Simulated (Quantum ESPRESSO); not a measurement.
# BaO (Fm-3m): converging a phonon run, part 7 of 8

Aim: how the phonons of BaO (Fm-3m) move with one setting, and at what cost.

Quantum ESPRESSO 7.5; DFT LDA, scalar-relativistic, plane waves, PseudoDojo norm-conserving pseudopotentials.

So far. Step 44 (The series together: ecutrho/ecutwfc): The optical modes lie up to 0.0 cm⁻¹ from the reference run of the series, and 0.00 cm⁻¹ in the run next to it. These are the frequencies of ph.x before the sum rule. Step 52 (Linear response at Γ, conv_thr 1e-10 Ry): The highest optical mode without the LO-TO term lies at 97.8 cm⁻¹, -6.1 from the run before; 24 response iterations. The relaxed cell has a = 5.452 Å (conventional setting).

The database entry behind the starting cell differs from later determinations by our own check (about 0.7 % short), so it need not match the best structure at ambient conditions.

### 54. Zone-centre response, conv_thr 1e-12 Ry

It starts from a fresh copy of the ground state of step 53.

ph.in

```
phonons
&inputph
   prefix = 'x'
   outdir = './tmp'
   fildyn = 's.dyn'
   tr2_ph = 1.0d-18
   epsil = .true.
/
0.000000000000 0.000000000000 0.000000000000
```

The run is started by

```
$ OMP_NUM_THREADS=1 mpirun -n 8 ph.x -nk 8 -in ph.in > ph.out
```

Output:

```text
[banners, grids, parts of the stress and lines that vanish by symmetry left out]
[banner, memory and clock lines left out]
Program PHONON v.7.5

[...]
Exchange-correlation= PW
                           (   1   4   0   0   0   0   0)
[...]
kinetic-energy cut-off    =      84.0000  Ry
     charge density cut-off    =     336.0000  Ry
     convergence threshold     =      1.0E-18
[...]
Exchange-correlation= PW
                           (   1   4   0   0   0   0   0)
[...]
q = (   0.0000000   0.0000000   0.0000000 )
     49 Sym.Ops. (with q -> -q+G )
     G cutoff =  903.3908  (  28475 G-vectors)     FFT grid: ( 45, 45, 45)
     number of k points=    72
[...]
Mode symmetry, O_h (m-3m)  point group:
[...]
Dielectric constant
[...]
End of electric fields calculation
          Dielectric constant in cartesian axis
          (       4.328509968       0.000000000      -0.000000000 )
[...]
Ey  (       -0.00000        2.79628       -0.00000 )
      Ez  (       -0.00000        0.00000        2.79628 )
           atom    2  O     Mean Z*:       -2.79645
      Ex  (       -2.79645        0.00000        0.00000 )
      Ey  (        0.00000       -2.79645        0.00000 )
      Ez  (        0.00000       -0.00000       -2.79645 )
          Effective charges Sum: Mean:       -0.00016
[...]
Effective charges (d Force / dE) in cartesian axis with asr applied:
           atom    1  Ba    Mean Z*:        2.79637
[...]
atom    2  O     Mean Z*:       -2.79637
[...]
q = (    0.000000000   0.000000000   0.000000000 )
[...]
freq (    1) =       0.024797 [THz] =       0.827135 [cm-1]
     freq (    2) =       0.024797 [THz] =       0.827135 [cm-1]
     freq (    3) =       0.024797 [THz] =       0.827135 [cm-1]
     freq (    4) =       2.935687 [THz] =      97.923991 [cm-1]
     freq (    5) =       2.935687 [THz] =      97.923991 [cm-1]
     freq (    6) =       2.935687 [THz] =      97.923991 [cm-1]
[...]
Mode symmetry, O_h (m-3m)  point group:
     freq (   1-   3) =          0.8  [cm-1]   --> T_1u G_15  G_4- I
     freq (   4-   6) =         97.9  [cm-1]   --> T_1u G_15  G_4- I
```

Run time: 3 min. Hardware: 8 MPI ranks of Intel Xeon at 2.70GHz, shared host.

The highest optical mode without the LO-TO term lies at 97.9 cm⁻¹, +0.2 from the run before; 24 response iterations.

### 55. The series together: conv_thr

No sum rule. Series, by row:

| conv_thr (Ry) | mode 1 (cm⁻¹) | mode 2 (cm⁻¹) | mode 3 (cm⁻¹) | mode 4 (cm⁻¹) | mode 5 (cm⁻¹) | mode 6 (cm⁻¹) | mean ε∞ | pressure (GPa) | CPU time (s) |
| --- | --- | --- | --- | --- | --- | --- | --- | --- | --- |
| 1.00e-4 | -290.6 | -290.6 | -290.6 | 45.33 | 45.33 | 45.33 | 4.352 | -0.4 | 1226 |
| 1.00e-6 | -32.17 | -32.17 | -32.17 | 71.38 | 71.38 | 71.38 | 4.331 | -0.03 | 1428 |
| 1.00e-8 | 10.51 | 10.51 | 10.51 | 103.9 | 103.9 | 103.9 | 4.328 | 0 | 1928 |
| 1.00e-10 | -1.7 | -1.7 | -1.7 | 97.75 | 97.75 | 97.75 | 4.329 | -0.01 | 2368 |
| 1.00e-12 | 0.83 | 0.83 | 0.83 | 97.92 | 97.92 | 97.92 | 4.329 | -0.01 | 1577 |

Shifts of the modes along the series. The frequency less that of the tightest run, optical mode 1 by log10 conv_thr:

| log10 conv_thr | frequency less that of the tightest run, optical mode 1 (cm⁻¹) |
| --- | --- |
| -12.00 | 0 |
| -10.00 | -0.17 |
| -8.00 | 5.97 |
| -6.00 | -26.5 |
| -4.00 | -388 |

The loosest runs are far off; in its optical modes the run next to the reference lies 0.17 cm⁻¹ from it.

### 56. Linear response at Γ, tr2_ph 1e-08

tr2_ph bounds the squared change of the induced potential; errors in the frequencies go with its root.

It starts from a fresh copy of the ground state of step 53.

Edit ph.in of step 54 so:

```diff
@@ -5,3 +5,3 @@
    fildyn = 's.dyn'
-   tr2_ph = 1.0d-18
+   tr2_ph = 1.0d-08
    epsil = .true.
```

Output:

```text
[banners, grids, parts of the stress and lines that vanish by symmetry left out]
[banner, memory and clock lines left out]
Program PHONON v.7.5

[...]
Exchange-correlation= PW
                           (   1   4   0   0   0   0   0)
[...]
kinetic-energy cut-off    =      84.0000  Ry
     charge density cut-off    =     336.0000  Ry
     convergence threshold     =      1.0E-08
[...]
Exchange-correlation= PW
                           (   1   4   0   0   0   0   0)
[...]
q = (   0.0000000   0.0000000   0.0000000 )
     49 Sym.Ops. (with q -> -q+G )
     G cutoff =  903.3908  (  28475 G-vectors)     FFT grid: ( 45, 45, 45)
     number of k points=    72
[...]
Mode symmetry, O_h (m-3m)  point group:
[...]
Dielectric constant
[...]
End of electric fields calculation
          Dielectric constant in cartesian axis
          (       4.302569435       0.000000000      -0.000000000 )
[...]
Ey  (       -0.00000        3.58987       -0.00000 )
      Ez  (        0.00000       -0.00000        3.58987 )
           atom    2  O     Mean Z*:       -3.00322
      Ex  (       -3.00322        0.00000        0.00000 )
      Ey  (        0.00000       -3.00322       -0.00000 )
      Ez  (        0.00000       -0.00000       -3.00322 )
          Effective charges Sum: Mean:        0.58665
[...]
Effective charges (d Force / dE) in cartesian axis with asr applied:
           atom    1  Ba    Mean Z*:        3.29654
[...]
atom    2  O     Mean Z*:       -3.29654
[...]
q = (    0.000000000   0.000000000   0.000000000 )
[...]
freq (    1) =     -12.987044 [THz] =    -433.201146 [cm-1]
     freq (    2) =     -12.987044 [THz] =    -433.201146 [cm-1]
     freq (    3) =     -12.987044 [THz] =    -433.201146 [cm-1]
     freq (    4) =      -4.021227 [THz] =    -134.133689 [cm-1]
     freq (    5) =      -4.021227 [THz] =    -134.133689 [cm-1]
     freq (    6) =      -4.021227 [THz] =    -134.133689 [cm-1]
[...]
Mode symmetry, O_h (m-3m)  point group:
     freq (   1-   3) =       -433.2  [cm-1]   --> T_1u G_15  G_4- I
     freq (   4-   6) =       -134.1  [cm-1]   --> T_1u G_15  G_4- I
```

Wall time 76 s (8 MPI ranks).

### 57. Linear response at Γ, tr2_ph 1e-10

It starts from a fresh copy of the ground state of step 53.

Edit ph.in of step 56 so:

```diff
@@ -5,3 +5,3 @@
    fildyn = 's.dyn'
-   tr2_ph = 1.0d-08
+   tr2_ph = 1.0d-10
    epsil = .true.
```

Output:

```text
[banners, grids, parts of the stress and lines that vanish by symmetry left out]
[banner, memory and clock lines left out]
Program PHONON v.7.5

[...]
Exchange-correlation= PW
                           (   1   4   0   0   0   0   0)
[...]
kinetic-energy cut-off    =      84.0000  Ry
     charge density cut-off    =     336.0000  Ry
     convergence threshold     =      1.0E-10
[...]
Exchange-correlation= PW
                           (   1   4   0   0   0   0   0)
[...]
q = (   0.0000000   0.0000000   0.0000000 )
     49 Sym.Ops. (with q -> -q+G )
     G cutoff =  903.3908  (  28475 G-vectors)     FFT grid: ( 45, 45, 45)
     number of k points=    72
[...]
Mode symmetry, O_h (m-3m)  point group:
[...]
Dielectric constant
[...]
End of electric fields calculation
          Dielectric constant in cartesian axis
          (       4.335368634       0.000000000      -0.000000000 )
[...]
Ey  (       -0.00000        2.69298        0.00000 )
      Ez  (       -0.00000        0.00000        2.69298 )
           atom    2  O     Mean Z*:       -2.71955
      Ex  (       -2.71955        0.00000        0.00000 )
      Ey  (        0.00000       -2.71955       -0.00000 )
      Ez  (        0.00000       -0.00000       -2.71955 )
          Effective charges Sum: Mean:       -0.02657
[...]
Effective charges (d Force / dE) in cartesian axis with asr applied:
           atom    1  Ba    Mean Z*:        2.70626
[...]
atom    2  O     Mean Z*:       -2.70626
[...]
q = (    0.000000000   0.000000000   0.000000000 )
[...]
freq (    1) =      -6.977555 [THz] =    -232.746176 [cm-1]
     freq (    2) =      -6.977555 [THz] =    -232.746176 [cm-1]
     freq (    3) =      -6.977555 [THz] =    -232.746176 [cm-1]
     freq (    4) =       1.166361 [THz] =      38.905622 [cm-1]
     freq (    5) =       1.166361 [THz] =      38.905622 [cm-1]
     freq (    6) =       1.166361 [THz] =      38.905622 [cm-1]
[...]
Mode symmetry, O_h (m-3m)  point group:
     freq (   1-   3) =       -232.7  [cm-1]   --> T_1u G_15  G_4- I
     freq (   4-   6) =         38.9  [cm-1]   --> T_1u G_15  G_4- I
```

Run time: 95 s. Hardware: 8 MPI ranks.

### 58. Linear response at Γ, tr2_ph 1e-12

It starts from a fresh copy of the ground state of step 53.

Edit ph.in of step 57 so:

```diff
@@ -5,3 +5,3 @@
    fildyn = 's.dyn'
-   tr2_ph = 1.0d-10
+   tr2_ph = 1.0d-12
    epsil = .true.
```

Output:

```text
[banners, grids, parts of the stress and lines that vanish by symmetry left out]
[banner, memory and clock lines left out]
Program PHONON v.7.5

[...]
Exchange-correlation= PW
                           (   1   4   0   0   0   0   0)
[...]
kinetic-energy cut-off    =      84.0000  Ry
     charge density cut-off    =     336.0000  Ry
     convergence threshold     =      1.0E-12
[...]
Exchange-correlation= PW
                           (   1   4   0   0   0   0   0)
[...]
q = (   0.0000000   0.0000000   0.0000000 )
     49 Sym.Ops. (with q -> -q+G )
     G cutoff =  903.3908  (  28475 G-vectors)     FFT grid: ( 45, 45, 45)
     number of k points=    72
[...]
Mode symmetry, O_h (m-3m)  point group:
[...]
Dielectric constant
[...]
End of electric fields calculation
          Dielectric constant in cartesian axis
          (       4.328293334      -0.000000000      -0.000000000 )
[...]
Ey  (       -0.00000        2.79557        0.00000 )
      Ez  (        0.00000       -0.00000        2.79557 )
           atom    2  O     Mean Z*:       -2.79224
      Ex  (       -2.79224       -0.00000       -0.00000 )
      Ey  (       -0.00000       -2.79224        0.00000 )
      Ez  (       -0.00000        0.00000       -2.79224 )
          Effective charges Sum: Mean:        0.00333
[...]
Effective charges (d Force / dE) in cartesian axis with asr applied:
           atom    1  Ba    Mean Z*:        2.79390
[...]
atom    2  O     Mean Z*:       -2.79390
[...]
q = (    0.000000000   0.000000000   0.000000000 )
[...]
freq (    1) =      -0.742713 [THz] =     -24.774237 [cm-1]
     freq (    2) =      -0.742713 [THz] =     -24.774237 [cm-1]
     freq (    3) =      -0.742713 [THz] =     -24.774237 [cm-1]
     freq (    4) =       3.287769 [THz] =     109.668157 [cm-1]
     freq (    5) =       3.287769 [THz] =     109.668157 [cm-1]
     freq (    6) =       3.287769 [THz] =     109.668157 [cm-1]
[...]
Mode symmetry, O_h (m-3m)  point group:
     freq (   1-   3) =        -24.8  [cm-1]   --> T_1u G_15  G_4- I
     freq (   4-   6) =        109.7  [cm-1]   --> T_1u G_15  G_4- I
```

Wall time 1.7 min (8 MPI ranks); 14 min of CPU time.

### 59. Zone-centre response, tr2_ph 1e-14

It starts from a fresh copy of the ground state of step 53.

Edit ph.in of step 58 so:

```diff
@@ -5,3 +5,3 @@
    fildyn = 's.dyn'
-   tr2_ph = 1.0d-12
+   tr2_ph = 1.0d-14
    epsil = .true.
```

Output:

```text
[banners, grids, parts of the stress and lines that vanish by symmetry left out]
[banner, memory and clock lines left out]
Program PHONON v.7.5

[...]
Exchange-correlation= PW
                           (   1   4   0   0   0   0   0)
[...]
kinetic-energy cut-off    =      84.0000  Ry
     charge density cut-off    =     336.0000  Ry
     convergence threshold     =      1.0E-14
[...]
Exchange-correlation= PW
                           (   1   4   0   0   0   0   0)
[...]
q = (   0.0000000   0.0000000   0.0000000 )
     49 Sym.Ops. (with q -> -q+G )
     G cutoff =  903.3908  (  28475 G-vectors)     FFT grid: ( 45, 45, 45)
     number of k points=    72
[...]
Mode symmetry, O_h (m-3m)  point group:
[...]
Dielectric constant
[...]
End of electric fields calculation
          Dielectric constant in cartesian axis
          (       4.328494772       0.000000000       0.000000000 )
[...]
Ey  (       -0.00000        2.79646        0.00000 )
      Ez  (        0.00000        0.00000        2.79646 )
           atom    2  O     Mean Z*:       -2.79631
      Ex  (       -2.79631        0.00000        0.00000 )
      Ey  (        0.00000       -2.79631       -0.00000 )
      Ez  (        0.00000       -0.00000       -2.79631 )
          Effective charges Sum: Mean:        0.00016
[...]
Effective charges (d Force / dE) in cartesian axis with asr applied:
           atom    1  Ba    Mean Z*:        2.79639
[...]
atom    2  O     Mean Z*:       -2.79639
[...]
q = (    0.000000000   0.000000000   0.000000000 )
[...]
freq (    1) =       0.103536 [THz] =       3.453583 [cm-1]
     freq (    2) =       0.103536 [THz] =       3.453583 [cm-1]
     freq (    3) =       0.103536 [THz] =       3.453583 [cm-1]
     freq (    4) =       2.924715 [THz] =      97.557992 [cm-1]
     freq (    5) =       2.924715 [THz] =      97.557992 [cm-1]
     freq (    6) =       2.924715 [THz] =      97.557992 [cm-1]
[...]
Mode symmetry, O_h (m-3m)  point group:
     freq (   1-   3) =          3.5  [cm-1]   --> T_1u G_15  G_4- I
     freq (   4-   6) =         97.6  [cm-1]   --> T_1u G_15  G_4- I
```

Elapsed: 2.3 min, on 8 MPI ranks; 18 min of CPU time.

### 60. Linear response at Γ, tr2_ph 1e-16

It starts from a fresh copy of the ground state of step 53.

Edit ph.in of step 59 so:

```diff
@@ -5,3 +5,3 @@
    fildyn = 's.dyn'
-   tr2_ph = 1.0d-14
+   tr2_ph = 1.0d-16
    epsil = .true.
```

Output:

```text
[banners, grids, parts of the stress and lines that vanish by symmetry left out]
[banner, memory and clock lines left out]
Program PHONON v.7.5

[...]
Exchange-correlation= PW
                           (   1   4   0   0   0   0   0)
[...]
kinetic-energy cut-off    =      84.0000  Ry
     charge density cut-off    =     336.0000  Ry
     convergence threshold     =      1.0E-16
[...]
Exchange-correlation= PW
                           (   1   4   0   0   0   0   0)
[...]
q = (   0.0000000   0.0000000   0.0000000 )
     49 Sym.Ops. (with q -> -q+G )
     G cutoff =  903.3908  (  28475 G-vectors)     FFT grid: ( 45, 45, 45)
     number of k points=    72
[...]
Mode symmetry, O_h (m-3m)  point group:
[...]
Dielectric constant
[...]
End of electric fields calculation
          Dielectric constant in cartesian axis
          (       4.328506989      -0.000000000       0.000000000 )
[...]
Ey  (        0.00000        2.79633       -0.00000 )
      Ez  (        0.00000       -0.00000        2.79633 )
           atom    2  O     Mean Z*:       -2.79643
      Ex  (       -2.79643        0.00000       -0.00000 )
      Ey  (        0.00000       -2.79643       -0.00000 )
      Ez  (        0.00000        0.00000       -2.79643 )
          Effective charges Sum: Mean:       -0.00010
[...]
Effective charges (d Force / dE) in cartesian axis with asr applied:
           atom    1  Ba    Mean Z*:        2.79638
[...]
atom    2  O     Mean Z*:       -2.79638
[...]
q = (    0.000000000   0.000000000   0.000000000 )
[...]
freq (    1) =       0.022967 [THz] =       0.766091 [cm-1]
     freq (    2) =       0.022967 [THz] =       0.766091 [cm-1]
     freq (    3) =       0.022967 [THz] =       0.766091 [cm-1]
     freq (    4) =       2.930848 [THz] =      97.762558 [cm-1]
     freq (    5) =       2.930848 [THz] =      97.762558 [cm-1]
     freq (    6) =       2.930848 [THz] =      97.762558 [cm-1]
[...]
Mode symmetry, O_h (m-3m)  point group:
     freq (   1-   3) =          0.8  [cm-1]   --> T_1u G_15  G_4- I
     freq (   4-   6) =         97.8  [cm-1]   --> T_1u G_15  G_4- I
```

Elapsed: 2.1 min, on 8 MPI ranks; 17 min of CPU time.

The highest optical mode without the LO-TO term lies at 97.8 cm⁻¹, +0.2 from the run before; 20 response iterations.

### 61. Zone-centre response, tr2_ph 1e-18

It starts from a fresh copy of the ground state of step 53.

Edit ph.in of step 60 so:

```diff
@@ -5,3 +5,3 @@
    fildyn = 's.dyn'
-   tr2_ph = 1.0d-16
+   tr2_ph = 1.0d-18
    epsil = .true.
```

Output:

```text
[banners, grids, parts of the stress and lines that vanish by symmetry left out]
[banner, memory and clock lines left out]
Program PHONON v.7.5

[...]
Exchange-correlation= PW
                           (   1   4   0   0   0   0   0)
[...]
kinetic-energy cut-off    =      84.0000  Ry
     charge density cut-off    =     336.0000  Ry
     convergence threshold     =      1.0E-18
[...]
Exchange-correlation= PW
                           (   1   4   0   0   0   0   0)
[...]
q = (   0.0000000   0.0000000   0.0000000 )
     49 Sym.Ops. (with q -> -q+G )
     G cutoff =  903.3908  (  28475 G-vectors)     FFT grid: ( 45, 45, 45)
     number of k points=    72
[...]
Mode symmetry, O_h (m-3m)  point group:
[...]
Dielectric constant
[...]
End of electric fields calculation
          Dielectric constant in cartesian axis
          (       4.328509947      -0.000000000      -0.000000000 )
[...]
Ey  (        0.00000        2.79628       -0.00000 )
      Ez  (       -0.00000       -0.00000        2.79628 )
           atom    2  O     Mean Z*:       -2.79645
      Ex  (       -2.79645        0.00000        0.00000 )
      Ey  (        0.00000       -2.79645       -0.00000 )
      Ez  (        0.00000       -0.00000       -2.79645 )
          Effective charges Sum: Mean:       -0.00016
[...]
Effective charges (d Force / dE) in cartesian axis with asr applied:
           atom    1  Ba    Mean Z*:        2.79637
[...]
atom    2  O     Mean Z*:       -2.79637
[...]
q = (    0.000000000   0.000000000   0.000000000 )
[...]
freq (    1) =       0.024869 [THz] =       0.829556 [cm-1]
     freq (    2) =       0.024869 [THz] =       0.829556 [cm-1]
     freq (    3) =       0.024869 [THz] =       0.829556 [cm-1]
     freq (    4) =       2.935693 [THz] =      97.924181 [cm-1]
     freq (    5) =       2.935693 [THz] =      97.924181 [cm-1]
     freq (    6) =       2.935693 [THz] =      97.924181 [cm-1]
[...]
Mode symmetry, O_h (m-3m)  point group:
     freq (   1-   3) =          0.8  [cm-1]   --> T_1u G_15  G_4- I
     freq (   4-   6) =         97.9  [cm-1]   --> T_1u G_15  G_4- I
```

Elapsed: 4.1 min, on 8 MPI ranks.

The highest optical mode without the LO-TO term lies at 97.9 cm⁻¹, +0.2 from the run before; 24 response iterations.

### 62. Linear response at Γ, tr2_ph 1e-20

It starts from a fresh copy of the ground state of step 53.

Edit ph.in of step 61 so:

```diff
@@ -5,3 +5,3 @@
    fildyn = 's.dyn'
-   tr2_ph = 1.0d-18
+   tr2_ph = 1.0d-20
    epsil = .true.
```

Output:

```text
[banners, grids, parts of the stress and lines that vanish by symmetry left out]
[banner, memory and clock lines left out]
Program PHONON v.7.5

[...]
Exchange-correlation= PW
                           (   1   4   0   0   0   0   0)
[...]
kinetic-energy cut-off    =      84.0000  Ry
     charge density cut-off    =     336.0000  Ry
     convergence threshold     =      1.0E-20
[...]
Exchange-correlation= PW
                           (   1   4   0   0   0   0   0)
[...]
q = (   0.0000000   0.0000000   0.0000000 )
     49 Sym.Ops. (with q -> -q+G )
     G cutoff =  903.3908  (  28475 G-vectors)     FFT grid: ( 45, 45, 45)
     number of k points=    72
[...]
Mode symmetry, O_h (m-3m)  point group:
[...]
Dielectric constant
[...]
End of electric fields calculation
          Dielectric constant in cartesian axis
          (       4.328509947      -0.000000000      -0.000000000 )
[...]
Ey  (       -0.00000        2.79628       -0.00000 )
      Ez  (        0.00000       -0.00000        2.79628 )
           atom    2  O     Mean Z*:       -2.79645
      Ex  (       -2.79645       -0.00000       -0.00000 )
      Ey  (       -0.00000       -2.79645        0.00000 )
      Ez  (       -0.00000        0.00000       -2.79645 )
          Effective charges Sum: Mean:       -0.00016
[...]
Effective charges (d Force / dE) in cartesian axis with asr applied:
           atom    1  Ba    Mean Z*:        2.79637
[...]
atom    2  O     Mean Z*:       -2.79637
[...]
q = (    0.000000000   0.000000000   0.000000000 )
[...]
freq (    1) =       0.023364 [THz] =       0.779323 [cm-1]
     freq (    2) =       0.023364 [THz] =       0.779323 [cm-1]
     freq (    3) =       0.023364 [THz] =       0.779323 [cm-1]
     freq (    4) =       2.935814 [THz] =      97.928213 [cm-1]
     freq (    5) =       2.935814 [THz] =      97.928213 [cm-1]
     freq (    6) =       2.935814 [THz] =      97.928213 [cm-1]
[...]
Mode symmetry, O_h (m-3m)  point group:
     freq (   1-   3) =          0.8  [cm-1]   --> T_1u G_15  G_4- I
     freq (   4-   6) =         97.9  [cm-1]   --> T_1u G_15  G_4- I
```

It took 3.9 min on 8 MPI ranks; 31 min of CPU time.

The highest optical mode without the LO-TO term lies at 97.9 cm⁻¹, +0.0 from the run before; 26 response iterations.

[end of part 7 of 8]

[Host names and launcher messages were left out of these logs when they were recorded.]

[Logs are printed without paths, hosts, clocks, repeated set-up lines and the standing remarks that a program may print on its own settings, such as how far it seeks lower states.]

[Hosts, paths, dates, database ids (printed as entryN), source tags and the programs' standing remarks are cut or masked in the printed files.]
